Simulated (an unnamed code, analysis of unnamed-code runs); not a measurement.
# Preparing Al2O3 (R-3c) as a host crystal, part 2 of 3

Aim: the runs on the perfect crystal Al2O3 (R-3c) that a defect calculation needs first.

unnamed code; plane-wave PAW DFT, LDA; relaxation of the host's cell and atoms (the session's first sound run).

So far. Step 3 (Dielectric tensors of the host): The principal values of the electronic dielectric tensor are 3.22, 3.26 and 3.26. The principal values of the static dielectric tensor are 9.13, 9.13 and 11.02.

## 4. Primitive cell on a dense mesh

A dense mesh gives the host's converged energy, against which the supercell's sampling is tested.

This step: plane-wave PAW DFT, LDA; single point of the host's primitive cell on a dense mesh (unnamed code).

dense/input.yaml

```yaml
crystal:
  lattice:
    - [2.364622499, 1.3652154529, 4.2971960888]
    - [-2.364622499, 1.3652154529, 4.2971960888]
    - [0.0, -2.7304308562, 4.2971961046]
  atoms:
    - { symbol: Al, position: [0.8520244506, 0.8520244506, 0.8520244506] }
    - { symbol: Al, position: [0.3520244506, 0.3520244506, 0.3520244506] }
    - { symbol: Al, position: [0.6479755494, 0.6479755494, 0.6479755494] }
    - { symbol: Al, position: [0.1479755494, 0.1479755494, 0.1479755494] }
    - { symbol: O, position: [0.555858898, 0.944141102, 0.25] }
    - { symbol: O, position: [0.75, 0.444141102, 0.055858898] }
    - { symbol: O, position: [0.25, 0.555858898, 0.944141102] }
    - { symbol: O, position: [0.944141102, 0.25, 0.555858898] }
    - { symbol: O, position: [0.444141102, 0.055858898, 0.75] }
    - { symbol: O, position: [0.055858898, 0.75, 0.444141102] }
basis:
  ecutwfc: 420
  xc_grid: 2
hamiltonian:
  xc: lda
kpoints:
  mp_grid: { grid: [7, 7, 7] }
scf:
  occupations: { method: fermi_dirac, width: 0.01 }
  max_iter: 80
```

Started as:

```
> dft run input.yaml --threads 4 --pin off --max-ram 14131MiB --backend cpu --events-out ev --progress --plain --runs-dir out
```

Numbers of over 12 decimals in the logs are rounded to 6 here.

Output:

```text
[...]
Crystal: 10 atoms, lattice volume = 83.234 Å³
Basis set: ecut = 420 eV, 1593 PW (Γ), exchange–correlation on 72×72×72 points (8 copies of the dense FFT grid, shifted against one another)
Bands: 34, of which v1, the nominal top of the filled ones, is band 24 counted from 1 (23 counted from 0)
Symmetry: 12 space group operations
[...]
k-points: 44 of 343
[...]
SCF iter   1: F=—  HF=-5399.924242 eV  |F-HF|=—  |Δ(HF+E_count)|=         —  Δρ=1.74e-2  dr2=2.14e-1  ethr=1.77e-3  ⟨swp⟩=7.6  Hψ=8095  notcnv=0  defer=2
[...]
SCF iter   6: F=-5399.856792 eV  HF=-5399.856792 eV  |F-HF|=8.51e-10  |Δ(HF+E_count)|=   2.14e-9  Δρ=2.29e-6  dr2=4.83e-9  ethr=2.08e-10  ⟨swp⟩=2.0  Hψ=2684  notcnv=0
SCF 1 converged in 6 iterations: F = -5399.856792 eV  dr2 = 4.83e-9
[...]
SCF converged after 6 iterations
Free energy (F): -5399.856792 eV
[...]
Internal energy: -5399.856792 eV  (E = F + TS)
E sigma→0 (E₀):  -5399.856792 eV
Fermi energy:    10.884782 eV
[...]
```

Elapsed: 2.3 s, on 4 threads of Arm Neoverse V1, shared host; peak memory 0.4 GiB.

## 5. Self-consistent run

This step: plane-wave PAW DFT, LDA; single point of the defect-free supercell, a test of its k-points (unnamed code).

System of this step: Al2O3 (R-3c). The cell holds 80 atoms: 32 Al and 48 O. Cell: a = 10.183 Å, b = 10.183 Å, c = 10.183 Å, α = 55.3°, β = 55.3°, γ = 55.3°.

pristine.sampling/input.yaml

```yaml
crystal:
  lattice:
    - [4.729244998, 2.7304309057, 8.5943921776]
    - [-4.729244998, 2.7304309057, 8.5943921776]
    - [0.0, -5.4608617123, 8.5943922091]
  atoms:
    - { symbol: Al, position: [0.4260122253, 0.4260122253, 0.4260122253] }
    - { symbol: Al, position: [0.1760122253, 0.1760122253, 0.1760122253] }
    - { symbol: Al, position: [0.3239877747, 0.3239877747, 0.3239877747] }
    - { symbol: Al, position: [0.0739877747, 0.0739877747, 0.0739877747] }
    - { symbol: O, position: [0.277929449, 0.472070551, 0.125] }
    - { symbol: O, position: [0.375, 0.222070551, 0.027929449] }
    - { symbol: O, position: [0.125, 0.277929449, 0.472070551] }
    - { symbol: O, position: [0.472070551, 0.125, 0.277929449] }
    - { symbol: O, position: [0.222070551, 0.027929449, 0.375] }
    - { symbol: O, position: [0.027929449, 0.375, 0.222070551] }
    - { symbol: Al, position: [0.4260122253, 0.4260122253, 0.9260122253] }
    - { symbol: Al, position: [0.1760122253, 0.1760122253, 0.6760122253] }
    - { symbol: Al, position: [0.3239877747, 0.3239877747, 0.8239877747] }
    - { symbol: Al, position: [0.0739877747, 0.0739877747, 0.5739877747] }
    - { symbol: O, position: [0.277929449, 0.472070551, 0.625] }
    - { symbol: O, position: [0.375, 0.222070551, 0.527929449] }
    - { symbol: O, position: [0.125, 0.277929449, 0.972070551] }
    - { symbol: O, position: [0.472070551, 0.125, 0.777929449] }
    - { symbol: O, position: [0.222070551, 0.027929449, 0.875] }
    - { symbol: O, position: [0.027929449, 0.375, 0.722070551] }
    - { symbol: Al, position: [0.4260122253, 0.9260122253, 0.4260122253] }
    - { symbol: Al, position: [0.1760122253, 0.6760122253, 0.1760122253] }
    - { symbol: Al, position: [0.3239877747, 0.8239877747, 0.3239877747] }
    - { symbol: Al, position: [0.0739877747, 0.5739877747, 0.0739877747] }
    - { symbol: O, position: [0.277929449, 0.972070551, 0.125] }
    - { symbol: O, position: [0.375, 0.722070551, 0.027929449] }
    - { symbol: O, position: [0.125, 0.777929449, 0.472070551] }
    - { symbol: O, position: [0.472070551, 0.625, 0.277929449] }
    - { symbol: O, position: [0.222070551, 0.527929449, 0.375] }
    - { symbol: O, position: [0.027929449, 0.875, 0.222070551] }
    - { symbol: Al, position: [0.4260122253, 0.9260122253, 0.9260122253] }
    - { symbol: Al, position: [0.1760122253, 0.6760122253, 0.6760122253] }
    - { symbol: Al, position: [0.3239877747, 0.8239877747, 0.8239877747] }
    - { symbol: Al, position: [0.0739877747, 0.5739877747, 0.5739877747] }
    - { symbol: O, position: [0.277929449, 0.972070551, 0.625] }
    - { symbol: O, position: [0.375, 0.722070551, 0.527929449] }
    - { symbol: O, position: [0.125, 0.777929449, 0.972070551] }
    - { symbol: O, position: [0.472070551, 0.625, 0.777929449] }
    - { symbol: O, position: [0.222070551, 0.527929449, 0.875] }
    - { symbol: O, position: [0.027929449, 0.875, 0.722070551] }
    - { symbol: Al, position: [0.9260122253, 0.4260122253, 0.4260122253] }
    - { symbol: Al, position: [0.6760122253, 0.1760122253, 0.1760122253] }
    - { symbol: Al, position: [0.8239877747, 0.3239877747, 0.3239877747] }
    - { symbol: Al, position: [0.5739877747, 0.0739877747, 0.0739877747] }
    - { symbol: O, position: [0.777929449, 0.472070551, 0.125] }
    - { symbol: O, position: [0.875, 0.222070551, 0.027929449] }
    - { symbol: O, position: [0.625, 0.277929449, 0.472070551] }
    - { symbol: O, position: [0.972070551, 0.125, 0.277929449] }
    - { symbol: O, position: [0.722070551, 0.027929449, 0.375] }
    - { symbol: O, position: [0.527929449, 0.375, 0.222070551] }
    - { symbol: Al, position: [0.9260122253, 0.4260122253, 0.9260122253] }
    - { symbol: Al, position: [0.6760122253, 0.1760122253, 0.6760122253] }
    - { symbol: Al, position: [0.8239877747, 0.3239877747, 0.8239877747] }
    - { symbol: Al, position: [0.5739877747, 0.0739877747, 0.5739877747] }
    - { symbol: O, position: [0.777929449, 0.472070551, 0.625] }
    - { symbol: O, position: [0.875, 0.222070551, 0.527929449] }
    - { symbol: O, position: [0.625, 0.277929449, 0.972070551] }
    - { symbol: O, position: [0.972070551, 0.125, 0.777929449] }
    - { symbol: O, position: [0.722070551, 0.027929449, 0.875] }
    - { symbol: O, position: [0.527929449, 0.375, 0.722070551] }
    - { symbol: Al, position: [0.9260122253, 0.9260122253, 0.4260122253] }
    - { symbol: Al, position: [0.6760122253, 0.6760122253, 0.1760122253] }
    - { symbol: Al, position: [0.8239877747, 0.8239877747, 0.3239877747] }
    - { symbol: Al, position: [0.5739877747, 0.5739877747, 0.0739877747] }
    - { symbol: O, position: [0.777929449, 0.972070551, 0.125] }
    - { symbol: O, position: [0.875, 0.722070551, 0.027929449] }
    - { symbol: O, position: [0.625, 0.777929449, 0.472070551] }
    - { symbol: O, position: [0.972070551, 0.625, 0.277929449] }
    - { symbol: O, position: [0.722070551, 0.527929449, 0.375] }
    - { symbol: O, position: [0.527929449, 0.875, 0.222070551] }
    - { symbol: Al, position: [0.9260122253, 0.9260122253, 0.9260122253] }
    - { symbol: Al, position: [0.6760122253, 0.6760122253, 0.6760122253] }
    - { symbol: Al, position: [0.8239877747, 0.8239877747, 0.8239877747] }
    - { symbol: Al, position: [0.5739877747, 0.5739877747, 0.5739877747] }
    - { symbol: O, position: [0.777929449, 0.972070551, 0.625] }
    - { symbol: O, position: [0.875, 0.722070551, 0.527929449] }
    - { symbol: O, position: [0.625, 0.777929449, 0.972070551] }
    - { symbol: O, position: [0.972070551, 0.625, 0.777929449] }
    - { symbol: O, position: [0.722070551, 0.527929449, 0.875] }
    - { symbol: O, position: [0.527929449, 0.875, 0.722070551] }
basis:
  ecutwfc: 420
  xc_grid: 2
hamiltonian:
  xc: lda
kpoints:
  mp_grid: { grid: [1, 1, 1] }
scf:
  occupations: { method: fermi_dirac, width: 0.01 }
  max_iter: 80
```

Output:

```text
[...]
Crystal: 80 atoms, lattice volume = 665.870 Å³
Basis set: ecut = 420 eV, 12965 PW (Γ), exchange–correlation on 144×144×144 points (8 copies of the dense FFT grid, shifted against one another)
Bands: 272, of which v1, the nominal top of the filled ones, is band 192 counted from 1 (191 counted from 0)
Symmetry: 96 space group operations
[...]
k-points: 1
[...]
SCF iter   1: F=—  HF=-43198.907630 eV  |F-HF|=—  |Δ(HF+E_count)|=         —  Δρ=1.68e-2  dr2=1.60e0  ethr=1.77e-3  ⟨swp⟩=9.0  Hψ=1552  notcnv=0  defer=8
[...]
SCF iter   6: F=-43198.397194 eV  HF=-43198.397194 eV  |F-HF|=1.31e-8  |Δ(HF+E_count)|=   1.97e-7  Δρ=2.61e-6  dr2=4.04e-8  ethr=1.73e-10  ⟨swp⟩=3.0  Hψ=421  notcnv=0
SCF 1 converged in 6 iterations: F = -43198.397194 eV  dr2 = 4.04e-8
[...]
SCF converged after 6 iterations
Free energy (F): -43198.397194 eV
[...]
Internal energy: -43198.397194 eV  (E = F + TS)
E sigma→0 (E₀):  -43198.397194 eV
Fermi energy:    10.888749 eV
[...]
```

The job ended after 5.1 s (4 threads; peak memory 0.76 GiB; 15 s of CPU time).

Numbers from this step:

* energy over dense mesh: 0.005714 eV/atom

## 6. Defect free supercell relaxed from its symmetric sites

This cell, the one that will hold the defects, is built from the relaxed host. Its coarser k-points can move the atoms a little, so it is relaxed from the symmetric sites, as the reference for the test of stability.

This step: plane-wave PAW DFT, LDA; relaxation of the defect-free supercell from its symmetric sites (unnamed code).

pristine.symmetric/input.yaml, as its differences from pristine.sampling/input.yaml of step 5:

```diff
@@ -96 +96,12 @@
   max_iter: 80
+output:
+  forces: true
+relax:
+  f_tol: 0.01
+  max_steps: 60
+  escape_saddle: false
+checkpoint:
+  write: "../pristine.symmetric.run"
+  compress: false
+  write_wavefunctions: false
+  write_every: 100000
```

Output:

```text
[...]
Crystal: 80 atoms, lattice volume = 665.870 Å³
Basis set: ecut = 420 eV, 12965 PW (Γ), exchange–correlation on 144×144×144 points (8 copies of the dense FFT grid, shifted against one another)
Bands: 272, of which v1, the nominal top of the filled ones, is band 192 counted from 1 (191 counted from 0)
Symmetry: 96 space group operations
[...]
k-points: 1
[...]
SCF iter   1: F=—  HF=-43198.907628 eV  |F-HF|=—  |Δ(HF+E_count)|=         —  Δρ=1.68e-2  dr2=1.60e0  ethr=1.77e-3  ⟨swp⟩=9.0  Hψ=1552  notcnv=0  defer=8
[...]
SCF iter   6: F=-43198.397194 eV  HF=-43198.397194 eV  |F-HF|=1.17e-8  |Δ(HF+E_count)|=   1.89e-7  Δρ=2.65e-6  dr2=4.29e-8  ethr=3.75e-10  ⟨swp⟩=2.0  Hψ=673  notcnv=0
SCF 1 converged in 6 iterations: F = -43198.397194 eV  dr2 = 4.29e-8
[...]
relax step   1: F+E_penalty+E_count = -43198.39719415 eV  Δ(F+E_penalty+E_count) = +0.000e0 eV  max|allowed force component| = 3.453e-2 eV/Å  Δτ_max = 0.0000 Å  (6 SCF iters, dr2 threshold 2.50e-6 eV, accepted)
[...]
relax step   2: F+E_penalty+E_count = -43198.39801244 eV  Δ(F+E_penalty+E_count) = -8.183e-4 eV  max|allowed force component| = 1.641e-2 eV/Å  Δτ_max = 0.0008 Å  (4 SCF iters, accepted)
relax step   3: F+E_penalty+E_count = -43198.39834160 eV  Δ(F+E_penalty+E_count) = -3.292e-4 eV  max|allowed force component| = 1.022e-2 eV/Å  Δτ_max = 0.0005 Å  (4 SCF iters, accepted)
SCF iter   1: F=—  HF=-43198.397797 eV  |F-HF|=—  |Δ(HF+E_count)|=         —  Δρ=5.42e-5  dr2=2.09e-5  ethr=1.63e-7  ⟨swp⟩=2.0  Hψ=516  notcnv=0  defer=76
[...]
SCF iter   3: F=-43198.398435 eV  HF=-43198.398436 eV  |F-HF|=6.68e-8  |Δ(HF+E_count)|=   2.11e-6  Δρ=4.63e-6  dr2=9.12e-8  ethr=2.60e-11  ⟨swp⟩=3.0  Hψ=979  notcnv=0
SCF 4 converged in 3 iterations: F = -43198.398435 eV  dr2 = 9.12e-8
relax step   4: F+E_penalty+E_count = -43198.39843545 eV  Δ(F+E_penalty+E_count) = -9.386e-5 eV  max|allowed force component| = 6.590e-5 eV/Å  Δτ_max = 0.0005 Å  (3 SCF iters, accepted)
SCF converged after 3 iterations
Free energy (F): -43198.398435 eV
[...]
Internal energy: -43198.398435 eV  (E = F + TS)
E sigma→0 (E₀):  -43198.398435 eV
Fermi energy:    10.891873 eV
[...]
--- Forces (eV/Å), atoms counted from 1 ---
  atom   1  Al     0.00000000     0.00000000     0.00006590
  atom   2  Al     0.00000000     0.00000000     0.00006590
  atom   3  Al     0.00000000    -0.00000000    -0.00006590
  atom   4  Al     0.00000000    -0.00000000    -0.00006590
  atom   5  O     -0.00000695     0.00000000     0.00000000
  atom   6  O     -0.00000348     0.00000602    -0.00000000
  atom   7  O      0.00000348    -0.00000602     0.00000000
  atom   8  O      0.00000348     0.00000602    -0.00000000
  atom   9  O      0.00000695    -0.00000000     0.00000000
  atom  10  O     -0.00000348    -0.00000602     0.00000000
  atom  11  Al    -0.00000000     0.00000000     0.00006590
  atom  12  Al     0.00000000     0.00000000     0.00006590
  atom  13  Al     0.00000000    -0.00000000    -0.00006590
  atom  14  Al     0.00000000    -0.00000000    -0.00006590
  atom  15  O     -0.00000695     0.00000000     0.00000000
  atom  16  O     -0.00000348     0.00000602    -0.00000000
  atom  17  O      0.00000348    -0.00000602     0.00000000
  atom  18  O      0.00000348     0.00000602    -0.00000000
  atom  19  O      0.00000695    -0.00000000     0.00000000
  atom  20  O     -0.00000348    -0.00000602     0.00000000
  atom  21  Al    -0.00000000     0.00000000     0.00006590
  atom  22  Al     0.00000000     0.00000000     0.00006590
  atom  23  Al     0.00000000    -0.00000000    -0.00006590
  atom  24  Al     0.00000000    -0.00000000    -0.00006590
  atom  25  O     -0.00000695    -0.00000000     0.00000000
  atom  26  O     -0.00000348     0.00000602    -0.00000000
  atom  27  O      0.00000348    -0.00000602     0.00000000
  atom  28  O      0.00000348     0.00000602    -0.00000000
  atom  29  O      0.00000695     0.00000000     0.00000000
  atom  30  O     -0.00000348    -0.00000602     0.00000000
  atom  31  Al    -0.00000000     0.00000000     0.00006590
  atom  32  Al     0.00000000     0.00000000     0.00006590
  atom  33  Al     0.00000000    -0.00000000    -0.00006590
  atom  34  Al     0.00000000    -0.00000000    -0.00006590
  atom  35  O     -0.00000695    -0.00000000     0.00000000
  atom  36  O     -0.00000348     0.00000602    -0.00000000
  atom  37  O      0.00000348    -0.00000602     0.00000000
  atom  38  O      0.00000348     0.00000602    -0.00000000
  atom  39  O      0.00000695     0.00000000     0.00000000
  atom  40  O     -0.00000348    -0.00000602     0.00000000
[...]
atom  69  O      0.00000695    -0.00000000    -0.00000000
  atom  70  O     -0.00000348    -0.00000602     0.00000000
  atom  71  Al    -0.00000000     0.00000000     0.00006590
  atom  72  Al    -0.00000000     0.00000000     0.00006590
  atom  73  Al    -0.00000000    -0.00000000    -0.00006590
  atom  74  Al     0.00000000    -0.00000000    -0.00006590
  atom  75  O     -0.00000695     0.00000000    -0.00000000
  atom  76  O     -0.00000348     0.00000602    -0.00000000
  atom  77  O      0.00000348    -0.00000602     0.00000000
  atom  78  O      0.00000348     0.00000602    -0.00000000
  atom  79  O      0.00000695     0.00000000    -0.00000000
  atom  80  O     -0.00000348    -0.00000602     0.00000000
  max |Σ_I F_I| component: 4.61e-19 eV/Å
--- Relaxed structure (4 steps of the walk, 4 accepted, 0 SCFs on fresh bases) ---
  F+E_penalty+E_count = -43198.39843545 eV   max|allowed force component| = 6.590e-5 eV/Å
  atoms:
    - { symbol: Al, position: [0.426027, 0.426027, 0.426027] }
    - { symbol: Al, position: [0.176027, 0.176027, 0.176027] }
    - { symbol: Al, position: [0.323973, 0.323973, 0.323973] }
    - { symbol: Al, position: [0.073973, 0.073973, 0.073973] }
    - { symbol: O, position: [0.278078, 0.471922, 0.125000] }
    - { symbol: O, position: [0.375, 0.221922, 0.028078] }
    - { symbol: O, position: [0.125000, 0.278078, 0.471922] }
    - { symbol: O, position: [0.471922, 0.125000, 0.278078] }
    - { symbol: O, position: [0.221922, 0.028078, 0.375] }
    - { symbol: O, position: [0.028078, 0.375, 0.221922] }
    - { symbol: Al, position: [0.426027, 0.426027, 0.926027] }
    - { symbol: Al, position: [0.176027, 0.176027, 0.676027] }
    - { symbol: Al, position: [0.323973, 0.323973, 0.823973] }
    - { symbol: Al, position: [0.073973, 0.073973, 0.573973] }
    - { symbol: O, position: [0.278078, 0.471922, 0.625000] }
    - { symbol: O, position: [0.375000, 0.221922, 0.528078] }
    - { symbol: O, position: [0.125, 0.278078, 0.971922] }
    - { symbol: O, position: [0.471922, 0.125, 0.778078] }
    - { symbol: O, position: [0.221922, 0.028078, 0.875000] }
    - { symbol: O, position: [0.028078, 0.375, 0.721922] }
    - { symbol: Al, position: [0.426027, 0.926027, 0.426027] }
    - { symbol: Al, position: [0.176027, 0.676027, 0.176027] }
    - { symbol: Al, position: [0.323973, 0.823973, 0.323973] }
    - { symbol: Al, position: [0.073973, 0.573973, 0.073973] }
    - { symbol: O, position: [0.278078, 0.971922, 0.125000] }
    - { symbol: O, position: [0.375000, 0.721922, 0.028078] }
    - { symbol: O, position: [0.125, 0.778078, 0.471922] }
    - { symbol: O, position: [0.471922, 0.625000, 0.278078] }
    - { symbol: O, position: [0.221922, 0.528078, 0.375000] }
    - { symbol: O, position: [0.028078, 0.875, 0.221922] }
    - { symbol: Al, position: [0.426027, 0.926027, 0.926027] }
    - { symbol: Al, position: [0.176027, 0.676027, 0.676027] }
    - { symbol: Al, position: [0.323973, 0.823973, 0.823973] }
    - { symbol: Al, position: [0.073973, 0.573973, 0.573973] }
    - { symbol: O, position: [0.278078, 0.971922, 0.625] }
    - { symbol: O, position: [0.375000, 0.721922, 0.528078] }
    - { symbol: O, position: [0.125000, 0.778078, 0.971922] }
    - { symbol: O, position: [0.471922, 0.625, 0.778078] }
    - { symbol: O, position: [0.221922, 0.528078, 0.875] }
    - { symbol: O, position: [0.028078, 0.875, 0.721922] }
    - { symbol: Al, position: [0.926027, 0.426027, 0.426027] }
    - { symbol: Al, position: [0.676027, 0.176027, 0.176027] }
    - { symbol: Al, position: [0.823973, 0.323973, 0.323973] }
    - { symbol: Al, position: [0.573973, 0.073973, 0.073973] }
    - { symbol: O, position: [0.778078, 0.471922, 0.125000] }
    - { symbol: O, position: [0.875000, 0.221922, 0.028078] }
    - { symbol: O, position: [0.625, 0.278078, 0.471922] }
    - { symbol: O, position: [0.971922, 0.125000, 0.278078] }
    - { symbol: O, position: [0.721922, 0.028078, 0.375] }
    - { symbol: O, position: [0.528078, 0.375, 0.221922] }
    - { symbol: Al, position: [0.926027, 0.426027, 0.926027] }
    - { symbol: Al, position: [0.676027, 0.176027, 0.676027] }
    - { symbol: Al, position: [0.823973, 0.323973, 0.823973] }
    - { symbol: Al, position: [0.573973, 0.073973, 0.573973] }
    - { symbol: O, position: [0.778078, 0.471922, 0.625000] }
    - { symbol: O, position: [0.875000, 0.221922, 0.528078] }
    - { symbol: O, position: [0.625000, 0.278078, 0.971922] }
    - { symbol: O, position: [0.971922, 0.125000, 0.778078] }
    - { symbol: O, position: [0.721922, 0.028078, 0.875000] }
    - { symbol: O, position: [0.528078, 0.375, 0.721922] }
    - { symbol: Al, position: [0.926027, 0.926027, 0.426027] }
    - { symbol: Al, position: [0.676027, 0.676027, 0.176027] }
    - { symbol: Al, position: [0.823973, 0.823973, 0.323973] }
    - { symbol: Al, position: [0.573973, 0.573973, 0.073973] }
    - { symbol: O, position: [0.778078, 0.971922, 0.125000] }
    - { symbol: O, position: [0.875000, 0.721922, 0.028078] }
    - { symbol: O, position: [0.625000, 0.778078, 0.471922] }
    - { symbol: O, position: [0.971922, 0.625, 0.278078] }
    - { symbol: O, position: [0.721922, 0.528078, 0.375] }
    - { symbol: O, position: [0.528078, 0.875, 0.221922] }
    - { symbol: Al, position: [0.926027, 0.926027, 0.926027] }
    - { symbol: Al, position: [0.676027, 0.676027, 0.676027] }
    - { symbol: Al, position: [0.823973, 0.823973, 0.823973] }
    - { symbol: Al, position: [0.573973, 0.573973, 0.573973] }
    - { symbol: O, position: [0.778078, 0.971922, 0.625] }
    - { symbol: O, position: [0.875000, 0.721922, 0.528078] }
    - { symbol: O, position: [0.625, 0.778078, 0.971922] }
    - { symbol: O, position: [0.971922, 0.625, 0.778078] }
    - { symbol: O, position: [0.721922, 0.528078, 0.875000] }
    - { symbol: O, position: [0.528078, 0.875000, 0.721922] }
```

Elapsed: 13 s, on 4 threads; peak memory 0.8 GiB; 46 s of CPU time.

No atom moved by 0.005 Å in the relaxation.

(Part 2 of 3 ends here.)

[Logs are printed without paths, hosts, clocks, repeated set-up lines and the standing remarks that a program may print on its own settings, such as how far it seeks lower states.]

[Hosts, paths, dates, database ids (printed as entryN), source tags and the programs' standing remarks are cut or masked in the printed files.]

[Runs of the host that timed out are not shown.]

[For some hosts the program warned that the k-mesh of the response run may be too coarse for force constants and the static dielectric constant; such warnings are not always shown.]
